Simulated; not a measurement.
# TaV2: parallel and opposed starts

Wanted: the moments of TaV2 and the energy of each order that was tried.

Method: PBE; plane-wave spin-polarised DFT, collinear, default PAW files, self-consistent single point.

## Step 1: Starting point

It takes space group Fd-3m (No. 227, cubic). Conventional cell: a = 7.160 Å, b = 7.160 Å, c = 7.160 Å, α = 90.00°, β = 90.00°, γ = 90.00°. Nearest to Ta lie 12 V at 2.97 Å and 4 Ta at 3.10 Å. V has 6 V at 2.53 Å and 6 Ta at 2.97 Å nearest. Farther neighbours are not listed.

## Step 2: Start 1: ferro ++++

The first start has every moment pointing the same way.

Input file input.yaml:

```yaml
crystal:
  lattice:
    - [0.0, 3.58, 3.58]
    - [3.58, 0.0, 3.58]
    - [3.58, 3.58, 0.0]
  atoms:
    - { symbol: Ta, position: [0.0, 0.0, 0.0] }
    - { symbol: Ta, position: [0.25, 0.25, 0.25] }
    - { symbol: V, position: [0.625, 0.625, 0.625], spin: 1.5 }
    - { symbol: V, position: [0.125, 0.625, 0.625], spin: 1.5 }
    - { symbol: V, position: [0.625, 0.625, 0.125], spin: 1.5 }
    - { symbol: V, position: [0.625, 0.125, 0.625], spin: 1.5 }
magnetization:
  spin_polarized: true
kpoints:
  mp_grid: { grid: [10, 10, 10] }
hamiltonian:
  xc: pbe
scf:
  occupations: { method: fermi_dirac, width: 0.1 }
  lower_state_search: "off"
checkpoint:
  write: ground.run
  compress: false
  write_wavefunctions: false
  write_every: 100000
output:
  write_density: true
  write_potential: true
  elf: true
  volumetric_format: npy
```

Run with:

```
$ dft run input.yaml --threads 4 --pin off --max-ram 8192MiB --backend cpu --events-out ev --progress --plain --runs-dir out
```

Numbers of over 12 decimals in the logs are rounded to 6 here.

The program printed:

```text
Engine: dft, x86_64-unknown-linux-gnu
Pseudopotentials: kind: paw
Pseudopotential: Ta, paw, valence charge 13, recommended cutoff 420 eV (normal), Ta.paw
Pseudopotential: V, paw, valence charge 13, recommended cutoff 420 eV (normal), V.paw
Functional definition: PBE
  parameter kappa = 0.804
  parameter beta = 0.066725
  exchange = pbe_x(kappa = kappa, mu = beta*pi^2/3)
  correlation = pbe_c(beta = beta)
Crystal: 6 atoms, lattice volume = 91.765 Å³
Basis set: ecut = 420 eV, 1807 PW (Γ)
Bands: 51, of which v1, the nominal top of the filled ones, is band 39 counted from 1 (38 counted from 0)
Symmetry: 48 space group operations
Space group: Fd-3m (ITA 227), of the structure as read, at distance tolerance 4.5e-5 Å
Magnetic group: BNS 227.128 (UNI 1630), of the structure as read, at distance tolerance 4.5e-5 Å
k-points: 47 of 1000
Non-local potential: Ta, projectors of the file, l = 0: 3, l = 1: 2, l = 2: 2, l = 3: 1
Non-local potential: V, projectors of the file, l = 0: 3, l = 1: 2, l = 2: 3, l = 3: 1
PAW form: soft (Blöchl's): semilocal exchange-correlation on the pseudo side does not see the compensation charge
PAW one-centre angular grid: Ta, 590 points (default); XC on 64 Gauss nodes
PAW one-centre angular grid: V, 590 points (default); XC on 64 Gauss nodes
Initial density: superposition of atomic densities (chi_scale 0.1, normalization cell)
Starting moments: Σ|m| = 6 μB on 4 of 6 sites
Initial wavefunctions: pseudopotential atomic-orbital guess
Functional: x = pbe(κ = 0.804, μ = 0.219515), c = pbe(β = 0.066725)
SCF iter   1: F=—  HF=-31516.456857 eV  |F-HF|=—  |Δ(HF+E_count)|=         —  Δρ=7.72e-2 (↑7.72e-2 ↓7.57e-2)  dr2=1.35e1  dr2_m=3.79e0  M=2.021 μB ∫|m|=2.391 μB  β_m=0.30  ethr=3.10e-3  ⟨swp⟩=4.7  Hψ=17488  notcnv=0
preconditioner: auto → Kerker (q_TF=auto, 2.655 Å⁻¹)  [metal: Δε(μ)=0.008 eV  Ē_g=3.980 eV  σ=0.100 eV  W_gap=0.02  n_scr=26 (ndim 8)  ℏωp=21.2 eV  f_vac=0.000  D(μ)=7.84/eV (n_scr^D=112)]
spin=Collinear: Kerker preconditioning applied to the charge; magnetization (m = ρ↑ − ρ↓) channel mixes plain (no charge-response kernel on spin).
SCF iter   2: F=—  HF=-31515.375095 eV  |F-HF|=—  |Δ(HF+E_count)|=    1.08e0  Δρ=6.66e-2 (↑6.66e-2 ↓4.73e-2)  dr2=4.37e0  dr2_m=2.25e0  M=1.654 μB ∫|m|=2.164 μB  β_m=0.30  ethr=3.10e-3  ⟨swp⟩=2.7  Hψ=7413  notcnv=0  defer=51
SCF iter   3: F=—  HF=-31514.606898 eV  |F-HF|=—  |Δ(HF+E_count)|=   7.68e-1  Δρ=4.47e-2 (↑4.47e-2 ↓3.49e-2)  dr2=4.53e-1  dr2_m=1.26e0  M=1.417 μB ∫|m|=2.012 μB  β_m=0.30  ethr=3.10e-3  ⟨swp⟩=2.8  Hψ=7712  notcnv=0  defer=51
SCF iter   4: F=—  HF=-31514.663093 eV  |F-HF|=—  |Δ(HF+E_count)|=   5.62e-2  Δρ=3.03e-2 (↑2.98e-2 ↓3.03e-2)  dr2=2.16e-2  dr2_m=7.48e-1  M=1.235 μB ∫|m|=1.811 μB  β_m=0.30  ethr=5.81e-4  ⟨swp⟩=2.7  Hψ=8963  notcnv=0  defer=38
SCF iter   5: F=—  HF=-31514.755715 eV  |F-HF|=—  |Δ(HF+E_count)|=   9.26e-2  Δρ=2.42e-2 (↑2.32e-2 ↓2.42e-2)  dr2=1.33e-3  dr2_m=4.72e-1  M=1.079 μB ∫|m|=1.592 μB  β_m=0.30  ethr=2.77e-5  ⟨swp⟩=2.0  Hψ=9157  notcnv=0  defer=37
SCF iter   6: F=—  HF=-31514.817121 eV  |F-HF|=—  |Δ(HF+E_count)|=   6.14e-2  Δρ=1.93e-2 (↑1.87e-2 ↓1.93e-2)  dr2=6.51e-4  dr2_m=3.03e-1  M=0.943 μB ∫|m|=1.403 μB  β_m=0.30  ethr=1.70e-6  ⟨swp⟩=2.0  Hψ=8574  notcnv=0  defer=37
SCF iter   7: F=—  HF=-31514.856209 eV  |F-HF|=—  |Δ(HF+E_count)|=   3.91e-2  Δρ=1.56e-2 (↑1.56e-2 ↓1.50e-2)  dr2=7.11e-4  dr2_m=1.97e-1  M=0.826 μB ∫|m|=1.239 μB  β_m=0.30  ethr=8.35e-7  ⟨swp⟩=2.1  Hψ=8249  notcnv=0  defer=37
SCF iter   8: F=—  HF=-31514.882298 eV  |F-HF|=—  |Δ(HF+E_count)|=   2.61e-2  Δρ=1.25e-2 (↑1.25e-2 ↓1.25e-2)  dr2=7.83e-5  dr2_m=1.31e-1  M=0.721 μB ∫|m|=1.091 μB  β_m=0.30  ethr=8.35e-7  ⟨swp⟩=2.0  Hψ=7937  notcnv=0  defer=37
Mixer restart at iter 8: flushing history
spin-set hold released at iteration 8 (site moments contracting): the magnetisation degrees of freedom join the quasi-Newton model from the next iteration; the mixer history was flushed
SCF iter   9: F=—  HF=-31514.900127 eV  |F-HF|=—  |Δ(HF+E_count)|=   1.78e-2  Δρ=1.03e-2 (↑1.03e-2 ↓1.03e-2)  dr2=6.27e-5  dr2_m=8.89e-2  M=0.629 μB ∫|m|=0.961 μB  β_m=0.47  ethr=1.00e-7  ⟨swp⟩=3.0  Hψ=8954  notcnv=0  defer=37
SCF iter  10: F=—  HF=-31514.938871 eV  |F-HF|=—  |Δ(HF+E_count)|=   3.87e-2  Δρ=3.69e-3 (↑3.26e-3 ↓3.69e-3)  dr2=3.56e-4  dr2_m=1.02e-2  M=0.282 μB ∫|m|=0.459 μB  β_m=0.82  ethr=8.04e-8  ⟨swp⟩=3.4  Hψ=10189  notcnv=0  defer=37
SCF iter  11: F=—  HF=-31514.947207 eV  |F-HF|=—  |Δ(HF+E_count)|=   8.34e-3  Δρ=1.22e-3 (↑1.22e-3 ↓4.03e-4)  dr2=2.35e-3  dr2_m=3.87e-4  M=0.078 μB ∫|m|=0.145 μB  β_m=0.78  ethr=8.04e-8  ⟨swp⟩=3.1  Hψ=10140  notcnv=0  defer=36
SCF iter  12: F=—  HF=-31514.947388 eV  |F-HF|=—  |Δ(HF+E_count)|=   1.80e-4  Δρ=7.02e-4 (↑3.77e-4 ↓7.02e-4)  dr2=3.35e-4  dr2_m=2.21e-4  M=0.059 μB ∫|m|=0.112 μB  β_m=0.89  ethr=8.04e-8  ⟨swp⟩=2.5  Hψ=8738  notcnv=0  defer=36
SCF iter  13: F=—  HF=-31514.947930 eV  |F-HF|=—  |Δ(HF+E_count)|=   5.42e-4  Δρ=1.13e-4 (↑8.16e-5 ↓1.13e-4)  dr2=3.14e-6  dr2_m=7.86e-6  M=0.009 μB ∫|m|=0.021 μB  β_m=0.94  ethr=8.04e-8  ⟨swp⟩=3.0  Hψ=9085  notcnv=0  defer=36
SCF iter  14: F=—  HF=-31514.947954 eV  |F-HF|=—  |Δ(HF+E_count)|=   2.41e-5  Δρ=1.80e-5 (↑1.51e-5 ↓1.80e-5)  dr2=4.79e-7  dr2_m=1.49e-7  M=-0.000 μB ∫|m|=0.002 μB  β_m=0.97  ethr=4.03e-9  ⟨swp⟩=3.0  Hψ=9439  notcnv=0  defer=36
iter 15 did not close the SCF: its close was put off for a magnetic moment that had not settled (scf_convergence_deferred on its scf_iter line)
SCF iter  15: F=-31514.947955 eV  HF=-31514.947955 eV  |F-HF|=7.26e-9  |Δ(HF+E_count)|=   3.73e-7  Δρ=4.65e-6 (↑3.76e-6 ↓4.65e-6)  dr2=2.35e-8  dr2_m=1.02e-8  M=-0.000 μB ∫|m|=0.000 μB  β_m=0.99  ethr=1.28e-10  ⟨swp⟩=4.6  Hψ=16643  notcnv=0
iter 16 did not close the SCF: its close was put off for a magnetic moment that had not settled (scf_convergence_deferred on its scf_iter line)
SCF iter  16: F=-31514.947955 eV  HF=-31514.947955 eV  |F-HF|=1.16e-9  |Δ(HF+E_count)|=   2.42e-8  Δρ=9.44e-7 (↑9.40e-7 ↓9.44e-7)  dr2=1.51e-10  dr2_m=7.08e-10  M=-0.000 μB ∫|m|=0.000 μB  β_m=0.99  ethr=3.01e-11  ⟨swp⟩=1.0  Hψ=11386  notcnv=0
SCF iter  17: F=-31514.947955 eV  HF=-31514.947955 eV  |F-HF|=2.18e-11  |Δ(HF+E_count)|=   2.27e-9  Δρ=1.81e-7 (↑1.77e-7 ↓1.81e-7)  dr2=1.71e-11  dr2_m=2.26e-11  M=-0.000 μB ∫|m|=0.000 μB  ethr=1.00e-12  ⟨swp⟩=1.0  Hψ=12488  notcnv=0
WARN: the starting moments were not kept: the SCF closed with an absolute magnetisation of 2.3e-5 μB, where they sum to 6 μB in size (4 sites). That is at most 0.1 of that sum. Measured as dr2_m measures the in/out step, that magnetisation stands 1.8e-11 eV from none, at or under the dr2_threshold of 1.0e-7 eV: it is no larger than a step whose dr2_m would equal this threshold. The system may hold no moment; this SCF [...]
SCF 1 converged in 17 iterations: F = -31514.947955 eV  dr2 = 1.71e-11
  greatest PAW one-centre occupation: 1.000 electrons in one spin orbital (limit 2), on the V atom at site 5 (counted from 0), in its partial waves of l = 0
SCF converged after 17 iterations
Magnetization: -0.0000 μB (39.0000 up, 39.0000 down)
Absolute magnetization: 0.0000 μB (∫|ρ↑−ρ↓|, with the PAW one-centre terms)
Spin contamination: 0.0000 ħ² per cell (⟨S²⟩ above its minimum at these occupations)
Per-site moments (μB) at R_I (Å): [(-2.622015804501506e-6, 1.224456), (-2.622015804420032e-6, 1.224456), (-1.720718470251807e-6, 1.044220), (-1.7207184702050616e-6, 1.044220), (-1.7207184703853462e-6, 1.044220), (-1.7207184701595151e-6, 1.044220)]
Free energy (F): -31514.947955 eV
Harris-Foulkes:  -31514.947955 eV  (|F-HF|=2.18e-11)
Internal energy: -31514.701534 eV  (E = F + TS)
E sigma→0 (E₀):  -31514.824744 eV
Entropy (-TS):   -0.246421 eV (-41.070 meV/atom)
Fermi energy:    16.812870 eV
--- Per-component energies (eV) ---
  E_band       = -809.883653
  E_kinetic    = 2073.505028
  E_local      = -5013.891888  (includes V_loc(G=0)·N_el)
  E_nonlocal   = -155.904938
  E_hartree    = 2185.431218
  E_xc         = -958.122646
  E_vxc        = -1068.809184  (∫ρ·V_xc dr)
  E_paw        = -21242.991900  (= ΣΔE_a)
  E_vpaw       = -1015.646192  (= ΣTr[D̂ρ^β])
  E_aug_tail   = 0.001374  (compensation charges beyond the density's cutoff)
  E_ewald      = -8402.727782
  E_smearing   = -0.246421  (= −TS)
  E_closure    = -0.000000  (closes the sum)
  Σ components = -31514.947955   (vs F -31514.947955, Δ=0.00e0)
--- Band table (eV; the first three rows and the last of 94) ---
  k-point 0 ↑: bands = [... 35 lower, 16.0284, 16.8559, 16.8559, 16.8559, 18.1690, 18.1690, 18.1690, 18.6713, ... 8 higher]
  k-point 1 ↑: bands = [... 35 lower, 16.0569, 16.7564, 16.8102, 16.8102, 18.1645, 18.1652, 18.1652, 18.6515, ... 8 higher]
  k-point 2 ↑: bands = [... 35 lower, 16.1347, 16.4994, 16.7313, 16.7313, 18.1661, 18.1661, 18.1675, 18.5573, ... 8 higher]
  k-point 46 ↓: bands = [... 35 lower, 16.0405, 16.5286, 16.5286, 16.7289, 16.7289, 17.3399, 17.3399, 18.3607, ... 8 higher]
```

The job ended after 12 s (4 threads of Intel Xeon Platinum 8488C (Sapphire Rapids), shared host; peak memory 0.67 GiB; 44 s of CPU time).

In the SCF lines HF is the Harris–Foulkes energy and dr2 the Hartree energy of the density residual, in eV; the loop may stop once dr2 is under the threshold and the program's other checks hold. Hψ counts applications of the Hamiltonian.

The site moment vanishes on all atoms.

The run ends non-magnetic by the rule used here (no moment over 0.15 μB; the largest is 0.000).

Valence density in the ac plane of a cell with a along [110], b along [-110] and c along [001] of the cube at fractional y = 0.000, with atoms of Ta and V within 0.2 Å of it. It is the smooth field of the valence electrons, not physical close to the nuclei.

Ten steps, logarithmic in the rise over the least value, from '0' (0 e/Å³) to '9' (15 e/Å³), each cell a mean:
```
1110000000011111100000000111
1000001110000110000011100001
1000135541000010001355410000
0000257764100000002577641000
0000367775100000003677751000
0000257764000000002577640000
2100035541001221000355410012
6520001110014565200011100145
7641000000026776410000000267
7751000000036777510000000367
7630000000025676300000000256
4310000100002443100001000024
1000001100000110000011000001
0001111111110000011111111100
0135521114542001355211145420
1379851137985113798511379851
1489962148996214899621489962
1378851037885113788510378851
1134410013442111344100134421
```
Columns run along a (10.1 Å), rows up along c (7.2 Å), edges of the conventional cell, whose origin can differ from the input's. Atoms in or near the plane, at fractional coordinates: Ta at (0.00, 0.50), Ta at (0.50, 0.50), Ta at (0.25, 0.75), Ta at (0.75, 0.75), V at (0.12, 0.12), V at (0.62, 0.12), V at (0.37, 0.12), V at (0.88, 0.12).

ELF in the ac plane of a cell with a along [110], b along [-110] and c along [001] of the cube at fractional y = 0.000, with atoms of Ta and V within 0.2 Å of it. It is the smooth field of the valence electrons, not physical close to the nuclei.

Values, 10 rows by 16 columns, each cell a mean:
```
0.36 0.40 0.33 0.29 0.29 0.29 0.40 0.38 0.36 0.40 0.33 0.29 0.29 0.29 0.40 0.38
0.31 0.48 0.31 0.51 0.54 0.33 0.46 0.35 0.31 0.48 0.31 0.51 0.54 0.33 0.46 0.35
0.45 0.48 0.33 0.54 0.43 0.43 0.41 0.48 0.45 0.48 0.33 0.54 0.43 0.43 0.41 0.48
0.35 0.29 0.26 0.41 0.46 0.27 0.29 0.32 0.35 0.29 0.26 0.41 0.46 0.27 0.29 0.32
0.49 0.40 0.39 0.43 0.40 0.45 0.30 0.58 0.49 0.40 0.39 0.43 0.40 0.45 0.30 0.58
0.57 0.36 0.44 0.39 0.35 0.47 0.31 0.56 0.57 0.36 0.44 0.39 0.35 0.47 0.31 0.56
0.29 0.32 0.47 0.35 0.32 0.47 0.36 0.28 0.29 0.32 0.47 0.35 0.32 0.47 0.36 0.28
0.32 0.27 0.34 0.33 0.37 0.31 0.32 0.28 0.32 0.27 0.34 0.33 0.37 0.31 0.32 0.28
0.24 0.66 0.71 0.32 0.24 0.65 0.71 0.32 0.24 0.66 0.71 0.32 0.24 0.65 0.71 0.32
0.33 0.40 0.46 0.25 0.29 0.39 0.46 0.28 0.33 0.40 0.46 0.25 0.29 0.39 0.46 0.28
```
Columns run along a (10.1 Å), rows up along c (7.2 Å), edges of the conventional cell, whose origin can differ from the input's. Atoms in or near the plane, at fractional coordinates: Ta at (0.00, 0.50), Ta at (0.50, 0.50), Ta at (0.25, 0.75), Ta at (0.75, 0.75), V at (0.12, 0.12), V at (0.62, 0.12), V at (0.37, 0.12), V at (0.88, 0.12).

## Step 3: Run 2 (antiferro ++−−)

Now an order with opposed moments, at the same cutoff and smearing.

input.yaml, the sections that differ from step 2:

```yaml
crystal:
  lattice:
    - [0.0, 3.58, 3.58]
    - [3.58, 0.0, 3.58]
    - [3.58, 3.58, 0.0]
  atoms:
    - { symbol: Ta, position: [0.0, 0.0, 0.0] }
    - { symbol: Ta, position: [0.25, 0.25, 0.25] }
    - { symbol: V, position: [0.625, 0.625, 0.625], spin: 1.5 }
    - { symbol: V, position: [0.125, 0.625, 0.625], spin: 1.5 }
    - { symbol: V, position: [0.625, 0.625, 0.125], spin: -1.5 }
    - { symbol: V, position: [0.625, 0.125, 0.625], spin: -1.5 }
# magnetization, kpoints, hamiltonian, scf, checkpoint: as in step 2
# output: removed
```

The program printed:

```text
[...]
Crystal: 6 atoms, lattice volume = 91.765 Å³
Basis set: ecut = 420 eV, 1807 PW (Γ)
Bands: 51, of which v1, the nominal top of the filled ones, is band 39 counted from 1 (38 counted from 0)
Symmetry: 8 space group operations
[...]
k-points: 171 of 1000
[...]
Starting moments: Σ|m| = 6 μB on 4 of 6 sites
Starting magnetic order: altermagnet, d-wave, planar spin-momentum locking; spin-degenerate planes through Γ normal to [1 -1 1], [1 1 -1] of the run's lattice
[...]
SCF iter   1: F=—  HF=-31516.910679 eV  |F-HF|=—  |Δ(HF+E_count)|=         —  Δρ=6.10e-2 (↑6.10e-2 ↓6.10e-2)  dr2=1.46e1  dr2_m=1.96e0  M=-0.000 μB ∫|m|=3.477 μB  β_m=0.30  ethr=3.10e-3  ⟨swp⟩=4.7  Hψ=64230  notcnv=0
[...]
SCF iter  19: F=-31514.947955 eV  HF=-31514.947955 eV  |F-HF|=5.97e-10  |Δ(HF+E_count)|=   3.47e-9  Δρ=4.29e-7 (↑4.02e-7 ↓4.29e-7)  dr2=6.58e-10  dr2_m=3.51e-11  M=-0.000 μB ∫|m|=0.000 μB  ethr=8.36e-12  ⟨swp⟩=1.0  Hψ=41496  notcnv=0
[...]
SCF 1 converged in 19 iterations: F = -31514.947955 eV  dr2 = 6.58e-10
[...]
SCF converged after 19 iterations
Magnetization: -0.0000 μB (39.0000 up, 39.0000 down)
Absolute magnetization: 0.0000 μB (∫|ρ↑−ρ↓|, with the PAW one-centre terms)
[...]
Per-site moments (μB) at R_I (Å): [(-2.220718440143007e-7, 1.224456), (-2.2207184395185186e-7, 1.224456), (-2.9496549362881995e-6, 1.044220), (-2.949654936383816e-6, 1.044220), (3.0378183654668447e-6, 1.044220), (3.0378183653780727e-6, 1.044220)]
Free energy (F): -31514.947955 eV
[...]
Internal energy: -31514.701534 eV  (E = F + TS)
E sigma→0 (E₀):  -31514.824744 eV
Entropy (-TS):   -0.246421 eV (-41.070 meV/atom)
Fermi energy:    16.812867 eV
[...]
```

Elapsed: 46 s, on 4 threads; peak memory 1.3 GiB.

The site moment vanishes on all atoms.

The run ends non-magnetic by the rule used here (no moment over 0.15 μB; the largest is 0.000).

## Step 4: Outcome

```json
{
  "lowest state found": "non-magnetic",
  "starts that kept a moment": "0 of 2"
}
```

In words: None of the 2 starts keeps a moment, so these runs find no magnetism at this level; orders in larger cells may still exist. The runs' energies spread over under 0.001 meV an atom.

What this leaves open: Only free energies at a smearing of 0.1 eV are compared; with states at the Fermi level the differences shift at zero width. Only 1 distinct end states were reached, which is no proof of the ground state: further patterns and wavevectors are not in the ranking. The cell is a database entry; whether it is the phase that this substance takes at low temperature was not checked, so the results belong to this structure alone. The program's own search for lower states was off in the run that this rests on.

[Logs and program files are shortened in this print: banners, set-up blocks, solver, clock and traceback lines can be left out without a mark of their own.]

[Logs are printed without paths, hosts, clocks, repeated set-up lines and the standing remarks that a program may print on its own settings, such as how far it seeks lower states.]

[Hosts, paths, dates, database ids (printed as entryN), source tags and the programs' standing remarks are cut or masked in the printed files.]

[Where a cell is said to come from a database of computed structures, the database is the Materials Project.]
